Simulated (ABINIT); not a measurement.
# Quasiparticle gap of Mg2Si (Fm-3m) in ABINIT, part 3 of 3

Wanted: ground state, empty states, screening and self-energy for Mg2Si (Fm-3m).

ABINIT 10.8.3; PBE and many-body steps on it, plane waves. Known limits of the many-body steps: not at the basis limit; mesh may overstate the screening; coarse k mesh.

So far. Step 4 (Empty states on the mesh, 4×4×4 mesh, 165 bands): On this mesh the gap is 0.203 eV. Step 5 (Screening, 4×4×4 mesh, 157 bands, screening to 163.3 eV): Local fields lower ε∞ by 12 %.

## (6) Self-energy, 4×4×4 mesh, 157 bands, screening to 163.3 eV

The self-energy is evaluated for the states that the input lists, and the levels follow from it, in one-shot runs by the linearised quasiparticle equation.

This step: G0W0 on PBE, plane waves, norm-conserving pseudopotentials.

Contents of run.abi:

```
acell 3*1.0 Angstrom
rprim 
  -0.000000000000 3.175000000000 3.175000000000
  3.175000000000 -0.000000000000 3.175000000000
  3.175000000000 3.175000000000 -0.000000000000
ntypat 2
znucl 12 14
natom 3
typat 1 1 2
xred 
  0.250000000000 0.250000000000 0.250000000000
  0.750000000000 0.750000000000 0.750000000000
  0.000000000000 0.000000000000 0.000000000000
pp_dirpath "pseudos"
pseudos "Mg.upf, Si.upf"
ecut 38
ngkpt 4 4 4
nshiftk 1
shiftk 0 0 0
kptopt 1
chksymbreak 0
istwfk *1
occopt 1
irdwfk 1
optdriver 4
nband 157
gwcalctyp 0
ecutsigx 38
symsigma 1
nkptgw 2
kptgw 
  0.0000000000 0.0000000000 0.0000000000
  0.5000000000 0.5000000000 0.0000000000
bdgw 
  10 16
  11 14
ecuteps 6
irdscr 1
ppmodel 1
indata_prefix "in"
outdata_prefix "out"
tmpdata_prefix "tmp"
```

On the command line:

```bash
OMP_NUM_THREADS=1 mpirun -n 4 abinit run.abi > log
```

Numbers of over 12 decimals in the logs are rounded to 6 here.

Log:

```text
.Version 10.8.3 of ABINIT. v10.8.2 released Aug 2026.

 Symmetries : space group Fm -3 m (#225); Bravais cF (face-center cubic)
[... echo of the input left out ...]
== DATASET  1 ==================================================================
-   mpi_nproc: 4, omp_nthreads: 1 (-1 if OMP is not activated)

--- !DatasetInfo
iteration_state: {dtset: 1, }
dimensions: {natom: 3, nkpt: 8, mband: 157, nsppol: 1, nspinor: 1, nspden: 1, mpw: 4909, }
cutoff_energies: {ecut:  38.0, pawecutdg:  -1.0, }
electrons: {nelect:   2.40000000E+01, charge:   0.00000000E+00, occopt:   1.00000000E+00, tsmear:   1.00000000E-02, }

 SIGMA: Calculation of the GW corrections

 Based on a program developped by R.W. Godby, V. Olevano, G. Onida, and L. Reining.
 Incorporated in ABINIT by V. Olevano, G.-M. Rignanese, and M. Torrent.
.Using double precision arithmetic ; gwpc =  8

[... cell and pseudopotentials left out ...]
--------------------------------------------------------------------------------

 ==== K-mesh for the wavefunctions ====
 Number of points in the irreducible wedge :     8
[... list of points left out ...]
 Together with 48 symmetry operations and time-reversal symmetry
 yields    64 points in the full Brillouin Zone.

 ==== Q-mesh for screening function ====
 Number of points in the irreducible wedge :     8
[... list of points left out ...]
 Together with 48 symmetry operations and time-reversal symmetry
 yields    64 points in the full Brillouin Zone.

 vcoul_init : cutoff-mode = AUXILIARY_FUNCTION
 q-points for optical limit:   1
     1)      0.000010    0.000020    0.000030
 setmesh: FFT mesh size selected  =    48x   48x   48
          total number of points  =       110592

 Number of electrons calculated from density =   24.0000; Expected =   24.0000
 average of density, n =  0.055559
 r_s =    1.6257
 omega_plasma =   22.7370 [eV]

 === KS Band Gaps ===
  >>>> For spin  1
   Minimum direct gap =   1.8612 [eV], located at k-point      :   0.0000  0.0000  0.0000
   Fundamental gap    =   0.2028 [eV], Top of valence bands at :   0.0000  0.0000  0.0000
                                       Bottom of conduction at :   0.5000  0.5000  0.0000
 SIGMA fundamental parameters:
 PLASMON POLE MODEL  1
 number of plane-waves for SigmaX                 4909
 number of plane-waves for SigmaC and W            307
 number of plane-waves for wavefunctions          4909
 number of bands                                   157
 number of independent spin polarizations            1
 number of spinorial components                      1
 number of k-points in IBZ                           8
 number of q-points in IBZ                           8
 number of symmetry operations                      48
 number of k-points in BZ                           64
 number of q-points in BZ                           64
 number of frequencies for dSigma/dE                 9
 frequency step for dSigma/dE [eV]                0.25
 number of omega for Sigma on real axis              0
 max omega for Sigma on real axis  [eV]           0.00
 zcut for avoiding poles [eV]                     0.10

 EPSILON^-1 parameters (SCR file):
 dimension of the eps^-1 matrix on file            307
 dimension of the eps^-1 matrix used               307
 number of plane-waves for wavefunctions          4909
 number of bands                                   157
 number of q-points in IBZ                           8
 number of frequencies                               2
 number of real frequencies                          1
 number of imag frequencies                          1

 matrix elements of self-energy operator (all in [eV])

 Perturbative Calculation

--- !SelfEnergy_ee
iteration_state: {dtset: 1, }
kpoint     : [   0.000,    0.000,    0.000, ]
spin       : 1
KS_gap     :    1.861
QP_gap     :    2.341
Delta_QP_KS:    0.480
data: !SigmaeeData |
     Band     E0 <VxcDFT>   SigX SigC(E0)      Z dSigC/dE  Sig(E)    E-E0       E
       10   4.112 -10.076 -11.371   0.554   0.754  -0.327 -10.635  -0.559   3.554
       11   4.112 -10.076 -11.371   0.554   0.754  -0.327 -10.635  -0.559   3.554
       12   4.112 -10.076 -11.371   0.554   0.754  -0.327 -10.635  -0.559   3.554
       13   5.974  -9.239  -5.128  -4.213   0.763  -0.310  -9.317  -0.078   5.895
       14   6.676  -9.526  -5.406  -3.952   0.764  -0.309  -9.398   0.127   6.804
       15   6.676  -9.526  -5.406  -3.952   0.764  -0.309  -9.398   0.127   6.804
       16   6.676  -9.526  -5.406  -3.952   0.764  -0.309  -9.398   0.127   6.804

--- !SelfEnergy_ee
iteration_state: {dtset: 1, }
kpoint     : [   0.500,    0.500,    0.000, ]
spin       : 1
KS_gap     :    2.150
QP_gap     :    2.569
Delta_QP_KS:    0.419
data: !SigmaeeData |
     Band     E0 <VxcDFT>   SigX SigC(E0)      Z dSigC/dE  Sig(E)    E-E0       E
       11   2.165  -9.784 -11.911   1.380   0.743  -0.347 -10.339  -0.555   1.610
       12   2.165  -9.784 -11.911   1.380   0.743  -0.347 -10.339  -0.555   1.610
       13   4.315  -7.735  -4.391  -3.520   0.777  -0.287  -7.871  -0.136   4.179
       14   4.520  -9.451  -5.929  -3.480   0.770  -0.299  -9.419   0.033   4.552

== END DATASET(S) ==============================================================
================================================================================

 -outvars: echo values of variables after computation  --------
           etotal      0.0000000000E+00
            nband         157
             nkpt           8
          spgroup         225
 [... the other variables as echoed above ...]

 Calculation completed.
```

It took 27 s on 4 MPI ranks of Intel Xeon 6975P-C (Granite Rapids), shared host; peak memory 1.7 GiB; 1.8 min of CPU time.

This step gave:

| Item | Value |
| --- | --- |
| G0W0 gap on the points computed | 0.6250 eV |
| starting gap on the mesh | 0.2028 eV |
| k of the valence top | 0, 0, 0 |
| k of the conduction bottom | 0.5, 0.5, 0 |
| Z at the valence top | 0.754 |
| Z at the conduction bottom | 0.777 |
| least direct G0W0 gap on the computed points | 2.341 eV |

The gap on the mesh goes from 0.20 eV to 0.63 eV, a correction of +0.42 eV.

Limits: finite bands, cutoff and mesh; coarse k mesh. v1 is the top filled band, c1 the lowest empty one. Levels before and after the correction, in eV, zero at the valence-band top of each column:

```csv
,conduction bottom,valence top
Kohn-Sham,0.20,0.00
G0W0,0.62,0.00
```

```csv
,level,energy (eV)
Kohn-Sham,Γ v3-v1,0.000
Kohn-Sham,Γ c1,1.861
Kohn-Sham,Γ c2-c4,2.564
Kohn-Sham,(0.5 0.5 0) v2-v1,-1.947
Kohn-Sham,(0.5 0.5 0) c1,0.203
Kohn-Sham,(0.5 0.5 0) c2,0.407
G0W0,Γ v3-v1,0.000
G0W0,Γ c1,2.341
G0W0,Γ c2-c4,3.250
G0W0,(0.5 0.5 0) v2-v1,-1.944
G0W0,(0.5 0.5 0) c1,0.625
G0W0,(0.5 0.5 0) c2,0.998
```

## (7) Where the time went

Times are wall times on 4 MPI ranks of Intel Xeon 6975P-C (Granite Rapids), shared host, good to a factor of about two.

```csv
step,time,share,memory (GiB)
ground state,9.4 s,3 %,0.38
bands along the symmetry lines,13 s,5 %,0.37
empty states on the mesh,2.5 min,52 %,5.3
screening,86 s,30 %,1.7
self-energy,27 s,10 %,1.7
```

## (8) Outcome

```yaml
pbe_gap: 0.20 eV, indirect
g0w0_gap_on_the_mesh: 0.63 eV
gw_settings: 4×4×4 mesh, 157 bands, screening to 163.3 eV, Godby-Needs plasmon pole
known_limits: not at the basis limit; mesh may overstate the screening; coarse k mesh
```

**Reading.** G0W0 moves the gap on the mesh from 0.20 eV to 0.63 eV (+0.42 eV), with Z of 0.75 and 0.78 at the edges. Local fields lower the RPA ε∞ on this mesh from 31.60 to 27.71. Only 2 of the mesh's irreducible points were corrected, so a valley elsewhere could overtake. The dearest step here is «empty states on the mesh». Bands and cutoff are finite, so the gap is not at the basis limit. The miss can reach some tenths of an eV and take either sign; the mesh is an error of its own. In the G0W0 run levels were corrected at 2 k points alone, so a gap called «on the mesh» is the least over those, and an edge elsewhere would be missed. The 4×4×4 mesh is coarse for this cell, which bears on the long-range parts of exchange and screening. The RPA ε∞ on this mesh reaches over 25; with a narrow direct gap a coarse mesh can overstate it, and the correction is then too small.

[Paths, hosts, dates, memory and timing lines, banners, echoed tables and standing remarks are left out of the program output.]

[Logs are printed without paths, hosts, clocks, repeated set-up lines and the standing remarks that a program may print on its own settings, such as how far it seeks lower states.]

[Runs of the session that timed out or met a known fault of the program may be left out.]

[Hosts, paths, dates, database ids (printed as entryN), source tags and the programs' standing remarks are cut or masked in the printed files.]

[G0W0 gaps are taken among the corrected bands and points alone; a level outside them can change the order at an edge.]

[Where the unnamed code stands beside ABINIT at settings called matched, ABINIT's density can come from a denser mesh and the files from another edition; pairs whose starting gaps differed by over 0.03 eV were left out, so agreement reads better than it is.]
